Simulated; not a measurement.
**BaLiF3 (Pm-3m): V_F, q = +1**

How does the lattice of BaLiF3 (Pm-3m) respond to V_F at charge +1, and which states lie at the filling edge? The model is a cell of 80 host atoms with 1 F taken out.

Program: an electronic-structure code. Level of theory: plane-wave PAW DFT, PBEsol and PBE0 form with 0.372 exact exchange; relaxation and single points of a defect supercell at fixed charge in a uniform background. Results are calculated unless marked as measured.

## Step 1: Set-up

The cell holds 79 atoms: 16 Ba, 16 Li and 47 F. Its edges and angles: a = 11.197 Å, b = 11.197 Å, c = 11.197 Å, α = 60.0°, β = 60.0°, γ = 60.0°. It derives from BaLiF3 (space group Pm-3m). Nearest the centre at fractional (0.500, 0.250, 0.750): Li14 at 1.98 Å, Li53 at 1.98 Å, Ba12 at 2.80 Å, F8 at 2.80 Å, Ba41 at 2.80 Å, F59 at 2.80 Å, F40 at 2.80 Å, Ba52 at 2.80 Å. The cell carries charge +1.

Structure file:

```xyz
79
Lattice="0.0000 7.9172 7.9172 7.9172 0.0000 7.9172 7.9172 7.9172 0.0000" Properties=species:S:1:pos:R:3 pbc="T T T"
Ba    0.0000    0.0000    0.0000
Ba    3.9586    3.9586    3.9586
Li    1.9793    1.9793    1.9793
Li    5.9379    5.9379    5.9379
F     3.9586    1.9793    1.9793
F     0.0000    1.9793    1.9793
F     1.9793    1.9793    0.0000
F     1.9793    1.9793    3.9586
F     1.9793    0.0000    1.9793
F     1.9793    3.9586    1.9793
Ba    3.9586    3.9586    0.0000
Ba    7.9172    7.9172    3.9586
Li    5.9379    5.9379    1.9793
Li    9.8965    9.8965    5.9379
F     7.9172    5.9379    1.9793
F     3.9586    5.9379    1.9793
F     5.9379    5.9379    0.0000
F     5.9379    5.9379    3.9586
F     5.9379    3.9586    1.9793
F     5.9379    7.9172    1.9793
Ba    3.9586    0.0000    3.9586
Ba    7.9172    3.9586    7.9172
Li    5.9379    1.9793    5.9379
Li    9.8965    5.9379    9.8965
F     7.9172    1.9793    5.9379
F     3.9586    1.9793    5.9379
F     5.9379    1.9793    3.9586
F     5.9379    1.9793    7.9172
F     5.9379    0.0000    5.9379
F     5.9379    3.9586    5.9379
Ba    7.9172    3.9586    3.9586
Ba   11.8758    7.9172    7.9172
Li    9.8965    5.9379    5.9379
Li   13.8551    9.8965    9.8965
F    11.8758    5.9379    5.9379
F     7.9172    5.9379    5.9379
F     9.8965    5.9379    3.9586
F     9.8965    5.9379    7.9172
F     9.8965    3.9586    5.9379
F     9.8965    7.9172    5.9379
Ba    0.0000    3.9586    3.9586
Ba    3.9586    7.9172    7.9172
Li    1.9793    5.9379    5.9379
Li    5.9379    9.8965    9.8965
F     3.9586    5.9379    5.9379
F     0.0000    5.9379    5.9379
F     1.9793    5.9379    3.9586
F     1.9793    5.9379    7.9172
F     1.9793    3.9586    5.9379
F     1.9793    7.9172    5.9379
Ba    3.9586    7.9172    3.9586
Ba    7.9172   11.8758    7.9172
Li    5.9379    9.8965    5.9379
Li    9.8965   13.8551    9.8965
F     3.9586    9.8965    5.9379
F     5.9379    9.8965    3.9586
F     5.9379    9.8965    7.9172
F     5.9379    7.9172    5.9379
F     5.9379   11.8758    5.9379
Ba    3.9586    3.9586    7.9172
Ba    7.9172    7.9172   11.8758
Li    5.9379    5.9379    9.8965
Li    9.8965    9.8965   13.8551
F     7.9172    5.9379    9.8965
F     3.9586    5.9379    9.8965
F     5.9379    5.9379    7.9172
F     5.9379    5.9379   11.8758
F     5.9379    3.9586    9.8965
F     5.9379    7.9172    9.8965
Ba    7.9172    7.9172    7.9172
Ba   11.8758   11.8758   11.8758
Li    9.8965    9.8965    9.8965
Li   13.8551   13.8551   13.8551
F    11.8758    9.8965    9.8965
F     7.9172    9.8965    9.8965
F     9.8965    9.8965    7.9172
F     9.8965    9.8965   11.8758
F     9.8965    7.9172    9.8965
F     9.8965   11.8758    9.8965
```

Screening for the image-charge correction: ε∞ = 2.69, ε0 = 15.66, computed on the host (DFPT, PBEsol).

The cell's shortest repeat is 11.2 Å.

## Step 2: Geometry, PBEsol

Each atom starts 0.05 Å or so off its site in a random direction: a symmetric start keeps its symmetry, and would miss off-centre moves and Jahn–Teller distortions. Forces are taken at the zone centre alone. The cell holds 1 electron fewer than the neutral one, with a uniform background that keeps it neutral on the whole.

qp1.relax/input.yaml reads:

```yaml
crystal:
  lattice:
    - [0.0, 3.95861044, 3.95861044]
    - [3.95861044, 0.0, 3.95861044]
    - [3.95861044, 3.95861044, 0.0]
  atoms:
    - { symbol: Ba, position: [0.0, 0.0, 0.0] }
    - { symbol: Ba, position: [0.5, 0.5, 0.5] }
    - { symbol: Li, position: [0.25, 0.25, 0.25] }
    - { symbol: Li, position: [0.75, 0.75, 0.75] }
    - { symbol: F, position: [0.0, 0.5, 0.5] }
    - { symbol: F, position: [0.5, 0.0, 0.0] }
    - { symbol: F, position: [0.0, 0.0, 0.5] }
    - { symbol: F, position: [0.5, 0.5, 0.0] }
    - { symbol: F, position: [0.0, 0.5, 0.0] }
    - { symbol: F, position: [0.5, 0.0, 0.5] }
  supercell: [2, 2, 2]
  defects: [{ vacancy: 54 }]
total_charge: 1
basis:
  ecutwfc: 420
  xc_grid: 2
hamiltonian:
  xc: pbesol
kpoints:
  mp_grid: { grid: [1, 1, 1] }
scf:
  occupations: { method: fixed }
  max_iter: 80
output:
  forces: true
  charged_corrections:
    epsilon: 2.69
    static_epsilon: 15.66
    defect_position: [0.5, 0.25, 0.75]
relax:
  f_tol: 0.02
  max_steps: 60
  random_displacement: { amplitude: 0.05, seed: 6331 }
checkpoint:
  write: "../qp1.relax.run"
  compress: false
  write_wavefunctions: true
  write_every: 100000
```

Command:

```sh
> dft run input.yaml --threads 32 --pin off --max-ram 131891MiB --backend cuda --events-out ev --progress --plain --runs-dir out
```

Numbers of over 12 decimals in the logs are rounded to 6 here.

What it wrote:

```text
[... repeated set-up lines and file paths are left out, and long positions are rounded to six places ...]
Engine: dft, aarch64-unknown-linux-gnu
Pseudopotentials: kind: paw
Pseudopotential: Ba, paw, valence charge 10, recommended cutoff 420 eV (normal), Ba.paw
Pseudopotential: Li, paw, valence charge 3, recommended cutoff 420 eV (normal), Li.paw
Pseudopotential: F, paw, valence charge 7, recommended cutoff 420 eV (normal), F.paw
Functional definition: PBEsol
  exchange = pbesol_x
  correlation = pbesol_c
device memory: the entry about to start is reckoned to put 3.4 GiB on a device that reports 182.5 GiB free
GPU FFT provider: cuFFT
GPU libraries: cuBLAS 13.8.1, cuFFT 12.4.0, cuSOLVER 12.3.2
GPU matrix products: emulated (plane waves: as basis.precision tells), large ones in fixed point in workspaces of 1.00 GiB
Crystal: 79 atoms, lattice volume = 992.541 Å³
Basis set: ecut = 420 eV, 19579 PW (Γ), exchange–correlation on 150×150×150 points (8 copies of the dense FFT grid, shifted against one another)
Bands: 347, of which v1, the nominal top of the filled ones, is band 268 counted from 1 (267 counted from 0)
Symmetry: 1 space group operations
k-points: 1
Non-local potential: Ba, projectors of the file, l = 0: 3, l = 1: 2, l = 2: 2, l = 3: 2
Non-local potential: Li, projectors of the file, l = 0: 3, l = 1: 2, l = 2: 1
Non-local potential: F, projectors of the file, l = 0: 2, l = 1: 2, l = 2: 1
PAW form: soft (Blöchl's): semilocal exchange-correlation on the pseudo side does not see the compensation charge
PAW frozen core: Ba, regenerated for the run's functional, and the local potential with it (the file was generated under x = pbe(κ = 0.804, μ = 0.219515), c = pbe(β = 0.066725))
PAW frozen core: F, regenerated for the run's functional, and the local potential with it (the file was generated under x = pbe(κ = 0.804, μ = 0.219515), c = pbe(β = 0.066725))
PAW one-centre angular grid: Ba, 194 points (default); XC on 64 Gauss nodes
PAW one-centre angular grid: Li, 110 points (default); XC on 64 Gauss nodes
PAW one-centre angular grid: F, 110 points (default); XC on 64 Gauss nodes
Initial density: superposition of atomic densities (neutral atoms scaled as one to the charged cell's electrons: chi_scale 0, normalization atom), corrected by the library's trained network
Initial wavefunctions: pseudopotential atomic-orbital guess
GPU buffer pool allocated for 421875 grid points (all kernels)
GPU transforms: local potential and band sums: pruned to the plane-wave sphere, on 75×75×75
Functional: x = pbesol(κ = 0.804, μ = 0.123457), c = pbesol(β = 0.046)
SCF iter   1: F=—  HF=-134823.343124 eV  |Δ(HF+E_count)|=         —  Δρ=8.43e-3  dr2=9.04e-1  Hψ=1110
preconditioner: auto → Resta (q_TF=auto, 2.462 Å⁻¹)  ε∞=3.3  [insulator: Δε(μ)=4.757 eV  Ē_g=17.570 eV  n_scr=258 (ndim 8)  ℏωp=26.5 eV  f_vac=0.000  ε∞_Penn≈3.3]
SCF iter   2: F=—  HF=-134823.121881 eV  |Δ(HF+E_count)|=   2.21e-1  Δρ=2.25e-3  dr2=2.23e-1  Hψ=514
SCF iter   3: F=—  HF=-134823.078675 eV  |Δ(HF+E_count)|=   4.32e-2  Δρ=1.56e-3  dr2=6.84e-2  Hψ=469
SCF iter   4: F=—  HF=-134823.073014 eV  |Δ(HF+E_count)|=   5.66e-3  Δρ=4.73e-4  dr2=3.40e-3  Hψ=633
SCF iter   5: F=—  HF=-134823.078460 eV  |Δ(HF+E_count)|=   5.45e-3  Δρ=2.33e-4  dr2=3.57e-4  Hψ=619
SCF iter   6: F=—  HF=-134823.078672 eV  |Δ(HF+E_count)|=   2.12e-4  Δρ=1.25e-4  dr2=1.24e-4  Hψ=511
SCF iter   7: F=—  HF=-134823.078727 eV  |Δ(HF+E_count)|=   5.54e-5  Δρ=3.86e-5  dr2=1.49e-5  Hψ=508
SCF iter   8: F=-134823.078746 eV  HF=-134823.078745 eV  |Δ(HF+E_count)|=   1.81e-5  Δρ=1.21e-5  dr2=1.10e-6  Hψ=1045
SCF 1 converged in 8 iterations: F = -134823.078746 eV  dr2 = 1.10e-6
  greatest PAW one-centre occupation: 1.000 electrons in one spin orbital (limit 2), on the Li atom at site 72 (counted from 0), in its partial waves of l = 0
relax step   1: F+E_penalty+E_count = -134823.07874560 eV  Δ(F+E_penalty+E_count) = +0.000e0 eV  max|allowed force component| = 1.642e0 eV/Å  Δτ_max = 0.0000 Å  (8 SCF iters, dr2 threshold 1.00e-5 eV, accepted)
[... the SCF cycles and remarks between the steps are left out from here to the last step ...]
relax step   2: F+E_penalty+E_count = -134824.16568622 eV  Δ(F+E_penalty+E_count) = -1.087e0 eV  max|allowed force component| = 6.920e-1 eV/Å  Δτ_max = 0.1955 Å  (6 SCF iters, dr2 threshold 1.00e-4 eV, accepted)
relax step   3: F+E_penalty+E_count = -134824.56474971 eV  Δ(F+E_penalty+E_count) = -3.991e-1 eV  max|allowed force component| = 1.079e-1 eV/Å  Δτ_max = 0.1688 Å  (7 SCF iters, dr2 threshold 2.99e-5 eV, accepted)
relax step   4: F+E_penalty+E_count = -134824.59826884 eV  Δ(F+E_penalty+E_count) = -3.352e-2 eV  max|allowed force component| = 3.183e-2 eV/Å  Δτ_max = 0.0460 Å  (7 SCF iters, dr2 threshold 7.28e-7 eV, accepted)
SCF iter   1: F=—  HF=-134824.597481 eV  |Δ(HF+E_count)|=         —  Δρ=3.59e-4  dr2=6.95e-4  Hψ=706
SCF iter   2: F=—  HF=-134824.597419 eV  |Δ(HF+E_count)|=   6.25e-5  Δρ=1.86e-4  dr2=1.91e-4  Hψ=593
SCF iter   3: F=—  HF=-134824.597447 eV  |Δ(HF+E_count)|=   2.85e-5  Δρ=6.49e-5  dr2=2.81e-5  Hψ=513
SCF iter   4: F=—  HF=-134824.598913 eV  |Δ(HF+E_count)|=   1.47e-3  Δρ=1.39e-5  dr2=1.87e-6  Hψ=543
SCF iter   5: F=—  HF=-134824.598914 eV  |Δ(HF+E_count)|=   2.70e-7  Δρ=3.43e-6  dr2=1.01e-7  Hψ=543
SCF iter   6: F=-134824.598914 eV  HF=-134824.598914 eV  |Δ(HF+E_count)|=   8.06e-8  Δρ=2.78e-6  dr2=4.69e-8  Hψ=1134
SCF 5 converged in 6 iterations: F = -134824.598914 eV  dr2 = 4.69e-8
relax step   5: F+E_penalty+E_count = -134824.59891371 eV  Δ(F+E_penalty+E_count) = -6.449e-4 eV  max|allowed force component| = 2.818e-3 eV/Å  Δτ_max = 0.0055 Å  (6 SCF iters, accepted)
NSCF: frozen V_eff on 1 k-points
the band table was solved once a step of the walk had ended and its energy, with any forces and stress, was formed, with the checks that follow a solve (1830 applications of the Hamiltonian). They found nothing against the state; [...]
SCF converged after 6 iterations
Free energy (F): -134824.598914 eV
Harris-Foulkes:  -134824.598914 eV  (|F-HF|=2.86e-8)
Internal energy: -134824.598914 eV  (E = F + TS)
E sigma→0 (E₀):  -134824.598914 eV
Fermi energy:    5.010046 eV
--- Per-component energies (eV) ---
  E_band       = -2285.925285
  E_kinetic    = 12797.700855
  E_local      = -30190.784644  (includes V_loc(G=0)·N_el)
  E_nonlocal   = 3869.675753
  E_hartree    = 11163.727356
  E_xc         = -6582.786806
  E_vxc        = -7219.171617  (∫ρ·V_xc dr)
  E_paw        = -91661.568901  (= ΣΔE_a)
  E_vpaw       = -3870.884644  (= ΣTr[D̂ρ^β])
  E_aug_tail   = 0.096540  (compensation charges beyond the density's cutoff)
  E_ewald      = -34225.076801
  E_core_change = 4.417734  (= ΣΔE_core)
  E_smearing   = -0.000000  (= −TS)
  E_closure    = -0.000000  (closes the sum)
  E_deformation_potential = 18.223400  (in the stress; not in F)
  Σ components = -134824.598914   (vs F -134824.598914, Δ=0.00e0)
--- Forces (eV/Å), atoms counted from 1 ---
  atom   1  Ba     0.00000659    -0.00008909    -0.00006591
  atom   2  Ba     0.00018693    -0.00029464     0.00049135
  [... 4 atoms left out ...]
  [... 73 more lines of this table ...]
  max |Σ_I F_I| component: 5.44e-6 eV/Å
--- Charged-cell corrections in eV (Makov–Payne, q = +1.000 e, ε = 15.660) ---
  F (periodic)     = -134824.598914  (uncorrected; the corrections below are reported, never added to it)
  E_corr1          = +0.133123  (monopole, q²α_M/2εL)
  F Makov-Payne    = -134824.465791  (F + E_corr1; no measured alignment; for a localised charge, not one spread in a band: unchecked)
  no potential alignment in this run, which stands beside a crystal: run the host's input off dft write-host-input, and read the two finished runs by dft place-levels (neither reads a slab, a wire or a sheet, whose cell leaves a vacuum)
--- Band table (eV) ---
  k-point 0: bands = ["-35.2244", "-35.2243", "-35.0412", "-35.0404", "-35.0401", "-35.0395", "-35.0306", "-35.0304", "-35.0299", [... rest cut ...]
--- Relaxed structure (5 steps of the walk, 5 accepted, 0 SCFs on fresh bases) ---
  F+E_penalty+E_count = -134824.59891371 eV   max|allowed force component| = 2.818e-3 eV/Å
  atoms:
    - { symbol: Ba, position: [0.000599, -0.003480, 0.003151] }
    - { symbol: Ba, position: [0.249820, 0.249297, 0.251948] }
    [... 4 atoms left out ...]
  [... 73 more lines of this table ...]
```

The job ended after 3.5 s (1 × NVIDIA GB200 with 32 threads of Arm Neoverse V2, shared host; peak memory 1.3 GiB).

Step by step:

```tsv
step	energy less that of the first step (eV)	largest force component (eV/Å)
1	0.0000	1.6423
2	-1.0869	0.6920
3	-1.4860	0.1079
4	-1.5195	0.0318
5	-1.5202	0.0028
```

The atoms that moved most (Å, from the sites as typed, ahead of the random displacement, the mean shift of all atoms taken out):

```tsv
atom	dx	dy	dz	length
F76	-0.152	0.001	-0.064	0.165
F58	0.152	0.064	-0.001	0.165
F40	-0.151	0.064	0.001	0.164
F57	0.151	-0.001	-0.064	0.164
F59	0.151	-0.064	0.001	0.164
F8	-0.151	-0.001	0.064	0.164
F56	0.150	0.001	0.064	0.163
F49	-0.150	-0.064	-0.001	0.163
```

The largest force component ends at 0.0028 eV/Å, within the tolerance of 0.02 eV/Å. The energy fell by 1.52 eV, counted from the randomly displaced start.

The atoms nearest to the centre after the run:

```tsv
atom	distance (Å)
Li14	2.120
Li53	2.125
F40	2.643
F8	2.645
F58	2.646
F76	2.647
F56	2.649
F49	2.651
F57	2.651
F59	2.653
```

## Step 3: Levels and charges at this geometry

Defect states can disperse in a cell of this size, so the energy is taken again at a 2×2×2 shifted mesh, on the relaxed structure. This run also reports how far each state near the gap is spread.

The sampling is now a 2×2×2 shifted mesh.

qp1.semi/input.yaml reads:

```yaml
crystal:
  checkpoint: "../qp1.relax.run"
  host: checkpoint
total_charge: 1
basis:
  ecutwfc: 420
  xc_grid: 2
hamiltonian:
  xc: pbesol
kpoints:
  mp_grid: { grid: [2, 2, 2], shift: [0.5, 0.5, 0.5] }
scf:
  occupations: { method: fixed }
  max_iter: 80
output:
  forces: true
  charged_corrections:
    epsilon: 2.69
    static_epsilon: 15.66
    defect_position: [0.5, 0.25, 0.75]
  eigenvalues: true
  eigenstates: { localisation: true }
checkpoint:
  read: "../qp1.relax.run"
  write: "../qp1.semi.run"
  compress: false
  write_wavefunctions: false
  write_every: 100000
```

What it wrote:

```text
[...]
Warning: at least one further symmetry operation maps every atom of the structure, as the run holds it, onto an atom to within 2.09e-5 (fractional), and is not used: no operation is sought that the atoms, as the run holds them, miss by more than 2.00e-5, [...]
crystal.checkpoint: the structure is that of <dir>, a `relax` run, at its step 5: its result, under pbesol at a charge of 1 e; 79 atoms read, 0 with a starting moment; crystal.structure_sha256 for this input is
[...]
GPU FFT provider: cuFFT
GPU libraries: cuBLAS 13.8.1, cuFFT 12.4.0, cuSOLVER 12.3.2
[...]
Crystal: 79 atoms, lattice volume = 992.541 Å³
Basis set: ecut = 420 eV, 19579 PW (Γ), exchange–correlation on 150×150×150 points (8 copies of the dense FFT grid, shifted against one another)
Bands: 347, of which v1, the nominal top of the filled ones, is band 268 counted from 1 (267 counted from 0)
Symmetry: 1 space group operations
[...]
k-points: 4 of 8 (time reversal used)
[...]
Stability of the state it starts from, as read at its close in the unpolarized treatment: not read negative (Ritz values of 1 − χ₀K, real part plus size of imaginary part, from 1.1 to 1.4, by its mixing steps under no symmetry)
[...]
GPU buffer pool allocated for 421875 grid points (all kernels)
[...]
iter 1 solved again at ethr=1.35e-6 eV; its pass at ethr=3.10e-3 eV (dr2=7.24e-3 eV) is discarded
[...]
SCF iter   6: F=-134825.338294 eV  HF=-134825.338294 eV  |Δ(HF+E_count)|=   5.17e-7  Δρ=2.54e-6  dr2=6.42e-8  Hψ=10787
SCF 1 converged in 6 iterations: F = -134825.338294 eV  dr2 = 6.42e-8
[...]
SCF converged after 6 iterations
Free energy (F): -134825.338294 eV
[...]
Internal energy: -134825.338294 eV  (E = F + TS)
E sigma→0 (E₀):  -134825.338294 eV
Fermi energy:    4.976839 eV
[...]
--- Forces (eV/Å), atoms counted from 1 ---
  atom   1  Ba     0.00000662    -0.00525732     0.00509787
  atom   2  Ba    -0.00993043    -0.00386608     0.00409819
  [... 4 atoms left out ...]
  [... 73 more lines of this table ...]
  max |Σ_I F_I| component: 5.12e-5 eV/Å
--- Charged-cell corrections in eV (Makov–Payne, q = +1.000 e, ε = 2.690 of the electrons, 15.660 with the ions) ---
[...]
E_corr1          = +0.774985  (monopole, q²α_M/2εL)
  F Makov-Payne    = n/a  (the rows are of the electrons' constant alone; dft place-levels tells what screens the charge)
[...]
--- Band table (eV) ---
[...]
```

Elapsed: 3 s, on 1 × NVIDIA GB200 with 32 threads; peak memory 1.7 GiB; 21 s of CPU time.

Under PBEsol at a 2×2×2 shifted mesh the largest force component on this structure is 0.02 eV/Å.

From eigenstates.tsv, first k-point; energies on the run's zero. The participation number counts the atoms that a state is spread over, of 79; bands count from 0.

```tsv
spin	band	energy (eV)	occupation	participation	largest share on	share
both	262	4.856	2.00	41.1	F36	0.04
both	263	4.865	2.00	43.5	F6	0.04
both	264	4.874	2.00	37.2	F45	0.05
both	265	4.911	2.00	36.7	F6	0.05
both	266	4.965	2.00	40.2	F25	0.05
both	267	4.977	2.00	46.3	F36	0.03
both	268	11.566	0.00	26.0	Ba41	0.07
both	269	11.810	0.00	42.7	Ba51	0.04
both	270	12.058	0.00	43.9	Li14	0.05
both	271	12.964	0.00	35.0	Ba11	0.07
both	272	13.017	0.00	32.8	Ba12	0.08
```

Under PBEsol at the first k-point of a 2×2×2 shifted mesh, the highest filled state is spread over 46 of 79 atoms, and the lowest empty one, 6.59 eV above it, is spread over 26 of 79 atoms.

(Part 1 of 2 ends here.)

[Logs are printed without paths, hosts, clocks, repeated set-up lines and the standing remarks that a program may print on its own settings, such as how far it seeks lower states.]

[Hosts, paths, dates, database ids (printed as entryN), source tags and the programs' standing remarks are cut or masked in the printed files.]

[A defect's name tells the site on which it was built; relaxed atoms can leave that site.]

[For some hosts the program warned that the k-mesh of the response run may be too coarse for force constants and the static dielectric constant; such warnings are not shown here.]
